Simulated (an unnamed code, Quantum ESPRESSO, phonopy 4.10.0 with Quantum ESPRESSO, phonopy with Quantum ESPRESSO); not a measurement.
**Dysprosium (P6_3/mmc): what a setting does to phonons from forces**

Wanted: convergence of finite-displacement phonons of Dysprosium (P6_3/mmc).

Main program and level: Quantum ESPRESSO 7.5; DFT PBEsol, scalar-relativistic, plane waves, PseudoDojo norm-conserving, 4f in core pseudopotentials (first level).

Most raw output is cut from this account.

## 1. The starting structure

Symmetry: P6_3/mmc, No. 194, hexagonal system. The conventional cell has a = 3.590 Å, b = 3.590 Å, c = 5.647 Å, α = 90.00°, β = 90.00°, γ = 120.00°. Nearest to Dy lie 12 Dy at 3.50 to 3.59 Å.

Coordinates:

```cif
data_structure
_symmetry_space_group_name_H-M 'P6_3/mmc'
_symmetry_Int_Tables_number 194
_cell_length_a 3.5903
_cell_length_b 3.5903
_cell_length_c 5.6475
_cell_angle_alpha 90.000
_cell_angle_beta 90.000
_cell_angle_gamma 120.000
_cell_volume 63.04
loop_
_atom_site_label
_atom_site_type_symbol
_atom_site_symmetry_multiplicity
_atom_site_Wyckoff_symbol
_atom_site_fract_x
_atom_site_fract_y
_atom_site_fract_z
_atom_site_occupancy
Dy1 Dy 2 c 0.33333 0.66667 0.25000 1
```

## 2. A probe with smearing

A cheap run with smearing and empty bands tells whether the crystal has a gap, which sets the smearing width and the k meshes later on.

This step: DFT PBEsol, scalar-relativistic, plane waves, norm-conserving pseudopotentials, 4f in core (unnamed code).

File input.yaml:

```yaml
crystal:
  lattice:
    - [3.5903, 0.0, 0.0]
    - [-1.79515, 3.10929101, 0.0]
    - [0.0, 0.0, 5.6475]
  atoms:
    - { symbol: Dy, position: [0.33333333, 0.66666667, 0.25] }
    - { symbol: Dy, position: [0.66666667, 0.33333333, 0.75] }
kpoints:
  mp_grid: { grid: [6, 6, 4] }
hamiltonian:
  xc: pbesol
  pseudopotentials:
    kind: nc
    paw: { Dy: "pseudopotentials/pbe/nc/lanthanide_3plus/Dy.nc.paw" }
scf:
  occupations: { method: gaussian, width: 0.1 }
output:
  forces: true
  stress: true
  eigenvalues: true
```

Command:

```
dft run input.yaml --threads 4 --pin off --max-ram 9216MiB --backend cpu --events-out ev --progress --plain --runs-dir out
```

The job ended after 0.84 s (4 threads of Intel Xeon at 2.70GHz, shared host; peak memory 0.32 GiB).

Worked out from the results:

| Quantity | Value |
| --- | --- |
| pressure | -2.039 GPa |
| volume per atom | 31.52 Å³ |
| gap on the k-mesh | 0 eV |

No gap opens on this mesh, so smearing is kept; the start stands at -2.0 GPa.

## 3. The level's own cell, Quantum ESPRESSO PBEsol

A level has its own equilibrium cell, which is sought here. Plane waves with 4f in core potentials: the basis doesn't move with the atoms and converges with the cutoff.

This step: DFT PBEsol, scalar-relativistic, plane waves, PseudoDojo norm-conserving, 4f in core pseudopotentials (Quantum ESPRESSO 7.5).

File relax.py:

```python
import os
import numpy as np
from ase.io import read, write
from ase.calculators.espresso import Espresso, EspressoProfile
from ase.constraints import FixSymmetry
from ase.optimize import BFGS
from ase.filters import FrechetCellFilter

def calculator(label):
    return Espresso(profile=EspressoProfile(command='mpirun -n 4 pw.x -nk 4', pseudo_dir=os.path.abspath('pseudo')), directory=label,
                    pseudopotentials={'Dy': 'Dy.upf'}, kpts=(15, 15, 8),
                    input_data=dict(ecutwfc=48.0, ecutrho=192.0, occupations='smearing', smearing='fd', degauss=0.00735, conv_thr=1e-10,
                                    mixing_beta=0.7, electron_maxstep=200, tprnfor=True, tstress=True, disk_io='none', input_dft='pbesol'))

atoms = read('POSCAR')
atoms.set_constraint(FixSymmetry(atoms, symprec=1e-3))
atoms.calc = calculator('relax')
opt = BFGS(FrechetCellFilter(atoms), trajectory='relax.traj')
if not opt.run(fmax=0.002, steps=80):
    raise RuntimeError('relaxation not converged')
print('cell', atoms.cell.cellpar().round(4), 'volume per atom', round(atoms.get_volume() / len(atoms), 4))
```

File POSCAR:

```
Dy
 1.0000000000000000
     3.5903000000000000    0.0000000000000000    0.0000000000000000
    -1.7951500000000000    3.1092910100000002    0.0000000000000000
     0.0000000000000000    0.0000000000000000    5.6475000000000000
 Dy 
   2
Direct
  0.3333333300000000  0.6666666700000001  0.2500000000000000
  0.6666666700000000  0.3333333300000000  0.7500000000000000
```

Command:

```
python relax.py
```

Relaxation path:

| step | energy less that of the first step (eV) | volume (Å³) |
| --- | --- | --- |
| 1 | 0.0000 | 63.04 |
| 2 | -0.0075 | 62.45 |
| 3 | -0.0239 | 59.55 |
| 4 | -0.0239 | 59.63 |
| 5 | -0.0239 | 59.64 |
| 6 | -0.0239 | 59.63 |
| 7 | -0.0239 | 59.62 |

| conventional cell, symmetrised | before | after | change |
| --- | --- | --- | --- |
| a (Å) | 3.590 | 3.524 | -1.8 % |
| b (Å) | 3.590 | 3.524 | -1.8 % |
| c (Å) | 5.647 | 5.543 | -1.9 % |
| volume (Å³/atom) | 31.52 | 29.81 | -5.4 % |

The relaxed structure:

```
Dy
1.0
     3.52441    0.00000    0.00000
    -1.76220    3.05223    0.00000
     0.00000    0.00000    5.54250
Dy
2
Direct
  0.33333 0.66667 0.25000
  0.66667 0.33333 0.75000
```

Numbers from this step:

```yaml
volume_per_atom: 29.81 Å³
```

The cutoff is raised for this step, since the stress converges more slowly than the forces and a low one would shrink the cell.

## 4. Displaced cells, shift 0.02 Å

At the zone centre all cells move alike, so single atoms of the unit cell are moved, by 0.02 Å along the few directions that symmetry leaves unlike.

File forces.py:

```python
import os
import numpy as np
from ase.io import read, write
from ase.calculators.espresso import Espresso, EspressoProfile
from glob import glob

def calculator(label):
    return Espresso(profile=EspressoProfile(command='mpirun -n 4 pw.x -nk 4', pseudo_dir=os.path.abspath('pseudo')), directory=label,
                    pseudopotentials={'Dy': 'Dy.upf'}, kpts=(15, 15, 8),
                    input_data=dict(ecutwfc=38.0, ecutrho=152.0, occupations='smearing', smearing='fd', degauss=0.00735, conv_thr=1e-10,
                                    mixing_beta=0.7, electron_maxstep=200, tprnfor=True, tstress=False, disk_io='none', input_dft='pbesol'))

forces = []
for name in sorted(glob('POSCAR-*')):
    atoms = read(name, format='vasp')
    atoms.calc = calculator(name.replace('POSCAR', 'disp'))
    forces.append(atoms.get_forces())
    print(name, 'energy', round(atoms.get_potential_energy(), 6), 'eV  largest force', round(float(abs(forces[-1]).max()), 5), 'eV/A', flush=True)
np.save('forces.npy', np.array(forces))
```

File POSCAR:

```
Dy
 1.0000000000000000
     3.5244087687529784    0.0000000000000000    0.0000000000000000
    -1.7622043843764892    3.0522275270607140    0.0000000000000000
     0.0000000000000000    0.0000000000000000    5.5425045999999991
 Dy 
   2
Direct
  0.3333333333333333  0.6666666666666666  0.2500000000000000
  0.6666666666666666  0.3333333333333333  0.7499999999999999
```

File displace.py:

```python
import phonopy
from phonopy.interface.calculator import read_crystal_structure, write_supercells_with_displacements

cell, info = read_crystal_structure('POSCAR', interface_mode='vasp')
ph = phonopy.Phonopy(cell, supercell_matrix=[1, 1, 1], primitive_matrix='P')
ph.generate_displacements(distance=0.02)
write_supercells_with_displacements('vasp', ph.supercell, ph.supercells_with_displacements)
ph.save('phonopy_disp.yaml')
print(len(ph.supercells_with_displacements), 'displaced supercells of', len(ph.supercell), 'atoms')
```

Command:

```
python displace.py
python forces.py
```

The largest force component is 0.060 eV/Å.

## 5. From forces to phonons, shift 0.02 Å

Forces over shifts give the constants, symmetry fills in the rest, and the drift of the forces is removed so that the acoustic modes vanish at Γ.

File phonons.py:

```python
import numpy as np
import phonopy

ph = phonopy.load('phonopy_disp.yaml', produce_fc=False, is_nac=False)
f = np.load('forces.npy')
ph.forces = f - f.mean(axis=1, keepdims=True)
ph.produce_force_constants()
ph.symmetrize_force_constants()
ph.run_qpoints([[0, 0, 0]])
print('THz', np.round(ph.qpoints.frequencies[0], 3))
ph.set_irreps([0, 0, 0], degeneracy_tolerance=0.05)
ph.show_irreps()
```

Command:

```
python phonons.py
```

Worked out from the results:

```yaml
highest_optical_zone_centre_mode_no_lo_to_term: 108.9 cm⁻¹
lowest_optical_zone_centre_mode: 63.19 cm⁻¹
```

No LO-TO term; unit eigenvectors of the mass-weighted matrix. Modes at Γ:

| mode | frequency (cm⁻¹) |
| --- | --- |
| 1 | 0.0 |
| 2 | 0.0 |
| 3 | 0.0 |
| 4 | 63.2 |
| 5 | 63.2 |
| 6 | 108.9 |

Displacements in mode 4 (63.2 cm⁻¹), the largest set to 1:
```
Dy1  0.00  1.00  0.00
Dy2  0.00 -1.00  0.00
```

Displacements in mode 6 (108.9 cm⁻¹), the largest set to 1:
```
Dy1  0.00  0.00  1.00
Dy2  0.00  0.00 -1.00
```

The lowest optical mode at Γ lies at 63 cm⁻¹.

## 6. Forces on displaced atoms, shift 0.001 Å

A small shift can drown in the noise of the forces and a large one picks up anharmonic terms, so the shift is scanned.

forces.py is that of step 4.

POSCAR is that of step 4.

Edit displace.py of step 4 so:

```diff
@@ -5,3 +5,3 @@
 ph = phonopy.Phonopy(cell, supercell_matrix=[1, 1, 1], primitive_matrix='P')
-ph.generate_displacements(distance=0.02)
+ph.generate_displacements(distance=0.001)
 write_supercells_with_displacements('vasp', ph.supercell, ph.supercells_with_displacements)
```

Command:

```
python displace.py
python forces.py
```

The largest force component is 0.0030 eV/Å; forces this small want a tight SCF.

## 7. Force constants by phonopy, shift 0.001 Å

phonons.py is that of step 5.

Command:

```
python phonons.py
```

The highest optical mode goes from 108.9 cm⁻¹ in the first run to 108.5 cm⁻¹ in the same cell.

## 8. The two compared: Quantum ESPRESSO PBEsol PseudoDojo 38 (own cell), shift 0.02 A and Quantum ESPRESSO PBEsol PseudoDojo 38, shift 0.001 A

Modes are matched by rank at each shared wavevector, so modes of unlike symmetry can be paired where their order differs.

Numbers from this step:

```
root-mean-square difference : 0.24 cm⁻¹
largest difference          : 0.41 cm⁻¹
```

Mode numbers are those of the first run; the acoustic modes at Γ are left out. Frequencies side by side, by row:

| q (reciprocal lattice) | mode | Quantum ESPRESSO PBEsol PseudoDojo 38 (own cell), shift 0.02 A (cm⁻¹) | Quantum ESPRESSO PBEsol PseudoDojo 38, shift 0.001 A (cm⁻¹) |
| --- | --- | --- | --- |
| 0 0 0 | 4 | 63.19 | 63.19 |
| 0 0 0 | 5 | 63.19 | 63.19 |
| 0 0 0 | 6 | 108.9 | 108.5 |

The largest difference on the solved modes is 0.41 cm⁻¹, 0.38 % of the first level's highest frequency.

## 9. Forces on displaced atoms, shift 0.005 Å

forces.py is that of step 6.

POSCAR is that of step 6.

Edit displace.py of step 6 so:

```diff
@@ -5,3 +5,3 @@
 ph = phonopy.Phonopy(cell, supercell_matrix=[1, 1, 1], primitive_matrix='P')
-ph.generate_displacements(distance=0.001)
+ph.generate_displacements(distance=0.005)
 write_supercells_with_displacements('vasp', ph.supercell, ph.supercells_with_displacements)
```

Command:

```
python displace.py
python forces.py
```

The largest force component is 0.015 eV/Å.

## 10. From forces to phonons, shift 0.005 Å

phonons.py is that of step 7.

Command:

```
python phonons.py
```

The highest optical mode goes from 108.9 cm⁻¹ in the first run to 109.0 cm⁻¹ in the same cell.

## 11. Side by side: Quantum ESPRESSO PBEsol PseudoDojo 38 (own cell), shift 0.02 A and Quantum ESPRESSO PBEsol PseudoDojo 38, shift 0.005 A

Modes are paired by rank here, not by symmetry.

Numbers from this step:

```yaml
root_mean_square_difference: 0.01 cm⁻¹
largest_difference: 0.02 cm⁻¹
```

Mode numbers are those of the first run; the acoustic modes at Γ are left out. Frequencies side by side, by row:

| q (reciprocal lattice) | mode | Quantum ESPRESSO PBEsol PseudoDojo 38 (own cell), shift 0.02 A (cm⁻¹) | Quantum ESPRESSO PBEsol PseudoDojo 38, shift 0.005 A (cm⁻¹) |
| --- | --- | --- | --- |
| 0 0 0 | 4 | 63.19 | 63.18 |
| 0 0 0 | 5 | 63.19 | 63.18 |
| 0 0 0 | 6 | 108.9 | 109 |

The largest difference on the solved modes is 0.02 cm⁻¹, 0.018 % of the first level's highest frequency.

## 12. Displaced cells, shift 0.05 Å

forces.py is that of step 9.

POSCAR is that of step 9.

Edit displace.py of step 9 so:

```diff
@@ -5,3 +5,3 @@
 ph = phonopy.Phonopy(cell, supercell_matrix=[1, 1, 1], primitive_matrix='P')
-ph.generate_displacements(distance=0.005)
+ph.generate_displacements(distance=0.05)
 write_supercells_with_displacements('vasp', ph.supercell, ph.supercells_with_displacements)
```

Command:

```
python displace.py
python forces.py
```

The largest force component is 0.15 eV/Å.

## 13. Force constants by phonopy, shift 0.05 Å

phonons.py is that of step 10.

Command:

```
python phonons.py
```

The highest optical mode goes from 108.9 cm⁻¹ in the first run to 109.1 cm⁻¹ in the same cell.

## 14. The two compared: Quantum ESPRESSO PBEsol PseudoDojo 38 (own cell), shift 0.02 A and Quantum ESPRESSO PBEsol PseudoDojo 38, shift 0.05 A

Numbers from this step:

```
root-mean-square difference : 0.1 cm⁻¹
largest difference          : 0.16 cm⁻¹
```

Mode numbers are those of the first run; the acoustic modes at Γ are left out. Frequencies side by side, by row:

| q (reciprocal lattice) | mode | Quantum ESPRESSO PBEsol PseudoDojo 38 (own cell), shift 0.02 A (cm⁻¹) | Quantum ESPRESSO PBEsol PseudoDojo 38, shift 0.05 A (cm⁻¹) |
| --- | --- | --- | --- |
| 0 0 0 | 4 | 63.19 | 63.25 |
| 0 0 0 | 5 | 63.19 | 63.25 |
| 0 0 0 | 6 | 108.9 | 109.1 |

The largest difference on the solved modes is 0.16 cm⁻¹, 0.15 % of the first level's highest frequency.

## 15. Forces on displaced atoms, shift 0.1 Å

forces.py is that of step 12.

POSCAR is that of step 12.

Edit displace.py of step 12 so:

```diff
@@ -5,3 +5,3 @@
 ph = phonopy.Phonopy(cell, supercell_matrix=[1, 1, 1], primitive_matrix='P')
-ph.generate_displacements(distance=0.05)
+ph.generate_displacements(distance=0.1)
 write_supercells_with_displacements('vasp', ph.supercell, ph.supercells_with_displacements)
```

Command:

```
python displace.py
python forces.py
```

The largest force component is 0.30 eV/Å.

## 16. Force constants by phonopy, shift 0.1 Å

phonons.py is that of step 13.

Command:

```
python phonons.py
```

The highest optical mode goes from 108.9 cm⁻¹ in the first run to 109.7 cm⁻¹ in the same cell.

## 17. Side by side: Quantum ESPRESSO PBEsol PseudoDojo 38 (own cell), shift 0.02 A and Quantum ESPRESSO PBEsol PseudoDojo 38, shift 0.1 A

Worked out from the results:

| Item | Value |
| --- | --- |
| root-mean-square difference | 0.49 cm⁻¹ |
| largest difference | 0.75 cm⁻¹ |

Mode numbers are those of the first run; the acoustic modes at Γ are left out. Frequencies side by side, by row:

| q (reciprocal lattice) | mode | Quantum ESPRESSO PBEsol PseudoDojo 38 (own cell), shift 0.02 A (cm⁻¹) | Quantum ESPRESSO PBEsol PseudoDojo 38, shift 0.1 A (cm⁻¹) |
| --- | --- | --- | --- |
| 0 0 0 | 4 | 63.19 | 63.46 |
| 0 0 0 | 5 | 63.19 | 63.46 |
| 0 0 0 | 6 | 108.9 | 109.7 |

The largest difference on the solved modes is 0.75 cm⁻¹, 0.69 % of the first level's highest frequency.

## 18. Displaced cells, shift 0.2 Å

forces.py is that of step 15.

POSCAR is that of step 15.

Edit displace.py of step 15 so:

```diff
@@ -5,3 +5,3 @@
 ph = phonopy.Phonopy(cell, supercell_matrix=[1, 1, 1], primitive_matrix='P')
-ph.generate_displacements(distance=0.1)
+ph.generate_displacements(distance=0.2)
 write_supercells_with_displacements('vasp', ph.supercell, ph.supercells_with_displacements)
```

Command:

```
python displace.py
python forces.py
```

The largest force component is 0.63 eV/Å.

## 19. From forces to phonons, shift 0.2 Å

phonons.py is that of step 16.

Command:

```
python phonons.py
```

The highest optical mode goes from 108.9 cm⁻¹ in the first run to 111.8 cm⁻¹ in the same cell.

## 20. The two compared: Quantum ESPRESSO PBEsol PseudoDojo 38 (own cell), shift 0.02 A and Quantum ESPRESSO PBEsol PseudoDojo 38, shift 0.2 A

Worked out from the results:

| Item | Value |
| --- | --- |
| root-mean-square difference | 1.78 cm⁻¹ |
| largest difference | 2.84 cm⁻¹ |

Mode numbers are those of the first run; the acoustic modes at Γ are left out. Frequencies side by side, by row:

| q (reciprocal lattice) | mode | Quantum ESPRESSO PBEsol PseudoDojo 38 (own cell), shift 0.02 A (cm⁻¹) | Quantum ESPRESSO PBEsol PseudoDojo 38, shift 0.2 A (cm⁻¹) |
| --- | --- | --- | --- |
| 0 0 0 | 4 | 63.19 | 64.05 |
| 0 0 0 | 5 | 63.19 | 64.05 |
| 0 0 0 | 6 | 108.9 | 111.8 |

The largest difference on the solved modes is 2.8 cm⁻¹, 2.6 % of the first level's highest frequency.

## 21. All levels side by side

Results are set side by side.

Optical modes at the zone centre, no LO-TO term. Levels:

| level | volume (Å³/atom) | highest (cm⁻¹) | median (cm⁻¹) | lowest optical (cm⁻¹) | imaginary modes |
| --- | --- | --- | --- | --- | --- |
| Quantum ESPRESSO PBEsol PseudoDojo 38 (own cell), shift 0.02 A | 29.81 | 108.9 | 63.2 | 63.2 | 0 |
| Quantum ESPRESSO PBEsol PseudoDojo 38, shift 0.001 A | 29.81 | 108.5 | 63.2 | 63.2 | 0 |
| Quantum ESPRESSO PBEsol PseudoDojo 38, shift 0.005 A | 29.81 | 109 | 63.2 | 63.2 | 0 |
| Quantum ESPRESSO PBEsol PseudoDojo 38, shift 0.05 A | 29.81 | 109.1 | 63.2 | 63.2 | 0 |
| Quantum ESPRESSO PBEsol PseudoDojo 38, shift 0.1 A | 29.81 | 109.7 | 63.5 | 63.5 | 0 |
| Quantum ESPRESSO PBEsol PseudoDojo 38, shift 0.2 A | 29.81 | 111.8 | 64 | 64 | 0 |

The highest mode spans 108.5 to 111.8 cm⁻¹ over the rows.

## 22. Summary of results

```yaml
space_group_after_relaxation: P6_3/mmc
highest_and_lowest_optical_mode_quantum_espresso_pbesol_pseudodojo_38_own_cell_shift_0p02_a: 109 and 63 cm⁻¹
highest_and_lowest_optical_mode_quantum_espresso_pbesol_pseudodojo_38_shift_0p001_a: 108 and 63 cm⁻¹
highest_and_lowest_optical_mode_quantum_espresso_pbesol_pseudodojo_38_shift_0p005_a: 109 and 63 cm⁻¹
highest_and_lowest_optical_mode_quantum_espresso_pbesol_pseudodojo_38_shift_0p05_a: 109 and 63 cm⁻¹
highest_and_lowest_optical_mode_quantum_espresso_pbesol_pseudodojo_38_shift_0p1_a: 110 and 64 cm⁻¹
highest_and_lowest_optical_mode_quantum_espresso_pbesol_pseudodojo_38_shift_0p2_a: 112 and 64 cm⁻¹
highest_optical_zone_centre_mode_no_lo_to_term_first_level: 108.9 cm⁻¹
```

What this shows: Of the settings tried, shift 0.001 Å, shift 0.005 Å, shift 0.05 Å and shift 0.1 Å hold all modes within 1 cm⁻¹ of the first run, whose highest mode lies at 109 cm⁻¹. With Quantum ESPRESSO PBEsol the optical modes of Dysprosium at the zone centre run from 63 to 109 cm⁻¹, so it is stable at Γ. The rows at large shifts hold anharmonic terms. No row of the table has an imaginary mode at the zone centre; other wavevectors were not solved. Against the first run, shift 0.005 Å comes nearest (0.0 cm⁻¹ at most) and shift 0.2 Å is farthest (2.8 cm⁻¹). The first run is the reference of this series, not a converged limit; all members share its relaxed cell. Only the limit of small shifts gives harmonic frequencies; anharmonic terms grow as the square of the shift, soonest in soft modes. Linewidths and thermal expansion are left out. Spin-orbit coupling is left out, which can matter for the heavy elements here. In a metal the frequencies hang on the k mesh and the smearing, most of all near Kohn anomalies. The 4f electrons are frozen in the core as for a trivalent ion, in files made for PBE, so their moments and any magnetic order are left out.

[Host names and launcher messages were left out of these logs when they were recorded.]

[Logs are printed without paths, hosts, clocks, repeated set-up lines and the standing remarks that a program may print on its own settings, such as how far it seeks lower states.]

[Hosts, paths, dates, database ids (printed as entryN), source tags and the programs' standing remarks are cut or masked in the printed files.]
